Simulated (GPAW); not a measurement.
## A GW chain in GPAW: MoSeS (2H monolayer (Janus))

How does a plane-wave GW calculation on MoSeS (2H monolayer (Janus)) run from the first input to the gap?

Program: GPAW 26.7.0. Level of theory: PBE and many-body steps on it, plane waves. Results are calculated unless marked as measured.

**What was measured.**

- Gap 1.755 eV: optical gap, A-exciton transition energy from PL; photoluminescence; 77 K; monolayer (exfoliated MoSe2 monolayer thermally sulfurized at 800 C) on SiO2/Si (“Lifetime of Excitons in Janus Monolayer MoSSe Prepared from Exfoliated MoSe2”, 2021, arxiv:2112.11211).

Most raw output is cut from this account.

### Step 1. Starting point

The cell holds 3 atoms: 1 Mo, 1 S and 1 Se. Its edges and angles: a = 3.572 Å, b = 3.572 Å, c = 14.500 Å, α = 90.0°, β = 90.0°, γ = 120.0°. Vacuum lies along c.

The start is a generated structure, not a measured one.

### Step 2. Relaxation

This step: GPAW 26.7.0; DFT, PBE, plane waves, PAW.

Gaps follow bond lengths, so the structure is brought to rest first.

The input, run.py:

```python
import json
import numpy as np
from gpaw.mpi import world
from ase import Atoms
from ase.constraints import FixSymmetry
from ase.filters import FrechetCellFilter
from ase.optimize import BFGS
from gpaw import GPAW, PW, FermiDirac

atoms = Atoms(['Mo', 'S', 'Se'],
    cell=[[3.5719365950, 0.0000000000, 0.0000000000],
      [-1.7859682975, 3.0933878320, 0.0000000000],
      [0.0000000000, 0.0000000000, 14.5000000000]],
    scaled_positions=[[0.3333333333, 0.6666666667, 0.5000000000],
      [0.6666666667, 0.3333333333, 0.6202606945],
      [0.6666666667, 0.3333333333, 0.3797393055]],
    pbc=(True, True, False))
atoms.set_constraint(FixSymmetry(atoms))
atoms.calc = GPAW(mode=PW(550),
    xc='PBE',
    kpts={'size': (9, 9, 1), 'gamma': True},
    occupations=FermiDirac(0.02),
    convergence={'density': 1e-5},
    txt='relax.txt')
steps = []
opt = BFGS(FrechetCellFilter(atoms, mask=[1, 1, 0, 0, 0, 1]), logfile='bfgs.log')
opt.attach(lambda: steps.append([atoms.get_potential_energy(), atoms.cell[:], atoms.positions.copy(), atoms.get_forces()]))
converged = opt.run(fmax=0.03, steps=50)
res = {'converged': bool(converged), 'steps': steps, 'cell': atoms.cell[:], 'frac': atoms.get_scaled_positions()}

if world.rank == 0:
    with open('result.json', 'w') as f:
        json.dump(res, f, default=lambda x: x.tolist())
```

Launch:

```bash
$ mpirun -n 16 gpaw python run.py
```

It took 28 s on 16 MPI ranks of Arm Neoverse V2, shared host; peak memory 3.2 GiB.

Relaxation path:

| step | energy less that of the first step (eV) | largest force (eV/Å) |
| --- | --- | --- |
| 1 | 0.0000 | 3.1454 |
| 2 | -0.4221 | 2.6638 |
| 3 | -1.2509 | 1.7705 |
| 4 | -1.3065 | 0.2536 |
| 5 | -1.3249 | 0.3271 |
| 6 | -1.3473 | 0.5382 |
| 7 | -1.3555 | 0.4396 |
| 8 | -1.3625 | 0.1046 |
| 9 | -1.3629 | 0.0207 |

The atoms that moved most (Å):

| atom | dx | dy | dz | length |
| --- | --- | --- | --- | --- |
| S2 | 0.000 | 0.000 | -0.156 | 0.156 |
| Se3 | 0.000 | 0.000 | 0.098 | 0.098 |
| Mo1 | 0.000 | 0.000 | 0.058 | 0.058 |

The relaxed structure:

```
Mo S Se
1.0
     3.24928    0.00000    0.00000
    -1.62464    2.81396    0.00000
     0.00000    0.00000   14.50000
Mo S Se
1 1 1
Cartesian
  0.0000 1.8760 7.3082
  1.6246 0.9380 8.8376
  1.6246 0.9380 5.6042
```

### Step 3. Ground state

The ground-state density comes first.

The input, run.py:

```python
import json
import numpy as np
from gpaw.mpi import world
from ase import Atoms
from gpaw import GPAW, PW, FermiDirac

atoms = Atoms(['Mo', 'S', 'Se'],
    cell=[[3.2492817041, 0.0000000000, 0.0000000000],
      [-1.6246408521, 2.8139604998, 0.0000000000],
      [0.0000000000, 0.0000000000, 14.5000000000]],
    scaled_positions=[[0.3333333333, 0.6666666667, 0.5040108252],
      [0.6666666667, 0.3333333333, 0.6094897513],
      [0.6666666667, 0.3333333333, 0.3864974468]],
    pbc=(True, True, False))
calc = GPAW(mode=PW(450),
    xc='PBE',
    kpts={'size': (12, 12, 1), 'gamma': True},
    occupations=FermiDirac(0.001),
    nbands=-7,
    convergence={'density': 1e-6, 'bands': -3},
    maxiter=100,
    txt='gs.txt')
atoms.calc = calc
res = {'energy': atoms.get_potential_energy()}
kpts = calc.get_ibz_k_points()
res['kpts'] = kpts
res['eigenvalues'] = [calc.get_eigenvalues(kpt=k) for k in range(len(kpts))]
res['n_electrons'] = calc.get_number_of_electrons()
calc.write('gs.gpw')

if world.rank == 0:
    with open('result.json', 'w') as f:
        json.dump(res, f, default=lambda x: x.tolist())
```

Launch:

```bash
$ mpirun -n 16 gpaw python run.py
```

Wall time 5.6 s (16 MPI ranks); peak memory 2.4 GiB.

Numbers from this step:

```
total energy               : -21.17 eV
gap                        : 1.556 eV
k of the valence top       : 0.3333, 0.3333, 0
k of the conduction bottom : 0.3333, 0.3333, 0
least direct gap           : 1.556 eV
```

The gap is direct, at (0.333, 0.333, 0.000).

### Step 4. Bands along the symmetry lines

Levels along a band path, at the cheap level, show where the edges lie and whether the meshes to come will hold them.

The input, run.py:

```python
import json
import numpy as np
from gpaw.mpi import world
from gpaw import GPAW

path = [[0.000000, 0.000000, 0.000000],
    [0.062500, 0.000000, 0.000000],
    [0.125000, 0.000000, 0.000000],
    [0.187500, 0.000000, 0.000000],
    [0.250000, 0.000000, 0.000000],
    [0.312500, 0.000000, 0.000000],
    [0.375000, 0.000000, 0.000000],
    [0.437500, 0.000000, 0.000000],
    [0.500000, 0.000000, 0.000000],
    [0.479167, 0.041667, 0.000000],
    [0.458333, 0.083333, 0.000000],
    [0.437500, 0.125000, 0.000000],
    [0.416667, 0.166667, 0.000000],
    [0.395833, 0.208333, 0.000000],
    [0.375000, 0.250000, 0.000000],
    [0.354167, 0.291667, 0.000000],
    [0.333333, 0.333333, 0.000000],
    [0.291667, 0.291667, 0.000000],
    [0.250000, 0.250000, 0.000000],
    [0.208333, 0.208333, 0.000000],
    [0.166667, 0.166667, 0.000000],
    [0.125000, 0.125000, 0.000000],
    [0.083333, 0.083333, 0.000000],
    [0.041667, 0.041667, 0.000000],
    [0.000000, 0.000000, 0.000000]]
calc = GPAW('gs.gpw').fixed_density(kpts=path,
    symmetry='off',
    nbands=23,
    convergence={'bands': 19},
    txt='bands.txt')
res = {}
kpts = calc.get_ibz_k_points()
res['kpts'] = kpts
res['eigenvalues'] = [calc.get_eigenvalues(kpt=k) for k in range(len(kpts))]
res['n_electrons'] = calc.get_number_of_electrons()

if world.rank == 0:
    with open('result.json', 'w') as f:
        json.dump(res, f, default=lambda x: x.tolist())
```

Launch:

```bash
$ mpirun -n 16 gpaw python run.py
```

Elapsed: 5.1 s, on 16 MPI ranks; peak memory 2.8 GiB; 68 s of CPU time.

This step gave:

```
gap                        : 1.556 eV
k of the valence top       : 0.3333, 0.3333, 0
k of the conduction bottom : 0.3333, 0.3333, 0
least direct gap           : 1.556 eV
```

The gap is 1.556 eV, as in the run before at this level.

The electronic bands at the labelled points (eV, zero at the top of the highest filled band):

```csv
point,band 10,band 11,band 12,band 13,band 14,band 15,band 16,band 17
Γ,-1.87,-1.17,-1.17,0.00,2.80,2.80,3.13,3.13
halfway,-2.35,-1.42,-1.38,-0.63,1.93,2.33,2.81,3.72
M,-2.92,-1.84,-0.75,-0.60,2.06,2.48,3.68,4.16
halfway,-3.01,-2.27,-1.84,-0.24,1.95,2.77,3.31,4.13
K,-3.43,-2.87,-2.07,0.00,1.56,2.83,3.29,4.58
halfway,-2.98,-1.77,-1.13,-0.58,1.73,2.30,2.60,4.00
Γ,-1.87,-1.17,-1.17,0.00,2.80,2.80,3.13,3.13
```

### Step 5. Empty states on the mesh, 12×12×1 mesh, 311 bands

The sums over transitions need many empty states on a uniform mesh; this step solves for them.

The input, run.py:

```python
import json
import numpy as np
from gpaw.mpi import world
from gpaw import GPAW

calc = GPAW('gs.gpw').fixed_density(kpts={'size': (12, 12, 1), 'gamma': True},
    parallel={'domain': 1, 'band': 1},
    txt='nscf.txt')
calc.diagonalize_full_hamiltonian(nbands=311)
calc.write('full.gpw', mode='all')
res = {}
kpts = calc.get_ibz_k_points()
res['kpts'] = kpts
res['eigenvalues'] = [calc.get_eigenvalues(kpt=k) for k in range(len(kpts))]
res['n_electrons'] = calc.get_number_of_electrons()

if world.rank == 0:
    with open('result.json', 'w') as f:
        json.dump(res, f, default=lambda x: x.tolist())
```

Launch:

```bash
$ mpirun -n 16 gpaw python run.py
```

The job ended after 55 s (16 MPI ranks; peak memory 11 GiB; 14 min of CPU time).

This step gave:

```yaml
gap: 1.556 eV
k_of_the_valence_top: 0.3333, 0.3333, 0
k_of_the_conduction_bottom: 0.3333, 0.3333, 0
least_direct_gap: 1.556 eV
k_points_computed: 19
lowest_point_of_the_top_converged_band_above_the_valence_top: 94.7777 eV
```

On this mesh the gap is 1.556 eV.

### Step 6. Screening and self-energy, 12×12×1 mesh, 139 bands, screening to 60 eV

Now the one-shot GW correction: screening in the RPA, then the self-energy of the levels asked for.

This step: G0W0 on PBE, plane waves, PAW.

The input, run.py:

```python
import json
import numpy as np
from gpaw.mpi import world
from gpaw.response.g0w0 import G0W0

gw = G0W0('full.gpw',
    filename='gw',
    kpts=[0, 9],
    bands=(11, 15),
    ecut=60,
    nbands=139,
    truncation='2D',
    integrate_gamma='sphere',
    q0_correction=True,
    frequencies={'type': 'nonlinear', 'domega0': 0.15, 'omega2': 15.0},
    eta=0.1,
    nblocksmax=True)
gw.calculate()
res = {mode: {k: v for k, v in r.items() if k != 'sigma_eskwn'}
       for mode, r in gw.all_results.items()}

if world.rank == 0:
    with open('result.json', 'w') as f:
        json.dump(res, f, default=lambda x: x.tolist())
```

Launch:

```bash
$ mpirun -n 16 gpaw python run.py
```

Run time: 1.8 min. Hardware: 16 MPI ranks; peak memory 6.9 GiB; 27 min of CPU time.

This step gave:

- G0W0 gap on the points computed: 2.440 eV
- least direct G0W0 gap on the computed points: 2.440 eV
- Z at the valence top: 0.7244
- Z at the conduction bottom: 0.7263
- starting gap on the mesh: 1.556 eV
- k of the valence top: 0.3333, 0.3333, 0
- k of the conduction bottom: 0.3333, 0.3333, 0

The gap on the mesh goes from 1.56 eV to 2.44 eV, a correction of +0.88 eV.

Limits: finite bands, cutoff and mesh; no spin-orbit coupling. v1 is the top filled band, c1 the lowest empty one. The levels before and after the correction (eV, zero at the valence-band top of each column):

```
           conduction bottom  valence top
Kohn-Sham               1.56         0.00
     G0W0               2.44         0.00
```

```csv
,level,energy (eV)
Kohn-Sham,(0.333 0.333 0) v2,-2.066
Kohn-Sham,(0.333 0.333 0) v1,0.000
Kohn-Sham,(0.333 0.333 0) c1,1.556
Kohn-Sham,(0.333 0.333 0) c2,2.833
G0W0,(0.333 0.333 0) v2,-2.530
G0W0,(0.333 0.333 0) v1,0.000
G0W0,(0.333 0.333 0) c1,2.440
G0W0,(0.333 0.333 0) c2,3.601
```

### Step 7. Where the time went

Times are wall times on 16 MPI ranks of Arm Neoverse V2, shared host, good to a factor of about two.

| step | time | share | memory (GiB) |
| --- | --- | --- | --- |
| relaxation | 28 s | 14 % | 3.2 |
| ground state | 5.6 s | 3 % | 2.4 |
| bands along the symmetry lines | 5.1 s | 2 % | 2.8 |
| empty states on the mesh | 55 s | 27 % | 11 |
| screening and self-energy | 1.8 min | 54 % | 6.9 |

### Step 8. Summary of results

```json
{"PBE gap": "1.56 eV, direct", "G0W0 gap on the mesh": "2.44 eV", "GW settings": "12×12×1 mesh, 139 bands, screening to 60 eV, full frequency, Hilbert transform", "known limits": "not at the basis limit; no spin-orbit coupling"}
```

What this shows: G0W0 moves the gap on the mesh from 1.56 eV to 2.44 eV (+0.88 eV), with Z of 0.72 and 0.73 at the edges. Only 2 of the mesh's irreducible points were corrected, so a valley elsewhere could overtake. The dearest step here is «screening and self-energy». Against experiment, by G0W0@PBE: the direct gap of 2.44 eV lies +0.69 eV from the measured 1.755 eV (exciton, 77 K, on SiO2/Si, 2021). An exciton line or allowed optical edge lies below the quasiparticle gap by the binding energy; a forbidden edge can push the onset above it. The computed sheet is free-standing; a substrate or cover screens it further and lowers both gap and binding, while the exciton line moves little. The calculation has static nuclei and no excitons; a measured gap holds zero-point and thermal motion, which mostly lowers it. Bands and cutoff are finite, so the gap is not at the basis limit. The miss can reach some tenths of an eV and take either sign; the mesh is an error of its own. These stock PAW sets were not made for GW; the filled d or f shell of Se lies in the frozen core, which bears on start and correction. In the G0W0 run levels were corrected at 2 k points alone, so a gap called «on the mesh» is the least over those, and an edge elsewhere would be missed. The many-body steps are scalar-relativistic: spin-orbit coupling is not in them.

[Paths, hosts, dates, memory and timing lines, banners, echoed tables and standing remarks are left out of the program output.]

[Logs are printed without paths, hosts, clocks, repeated set-up lines and the standing remarks that a program may print on its own settings, such as how far it seeks lower states.]

[Runs of the session that timed out or met a known fault of the program may be left out.]

[Hosts, paths, dates, database ids (printed as entryN), source tags and the programs' standing remarks are cut or masked in the printed files.]
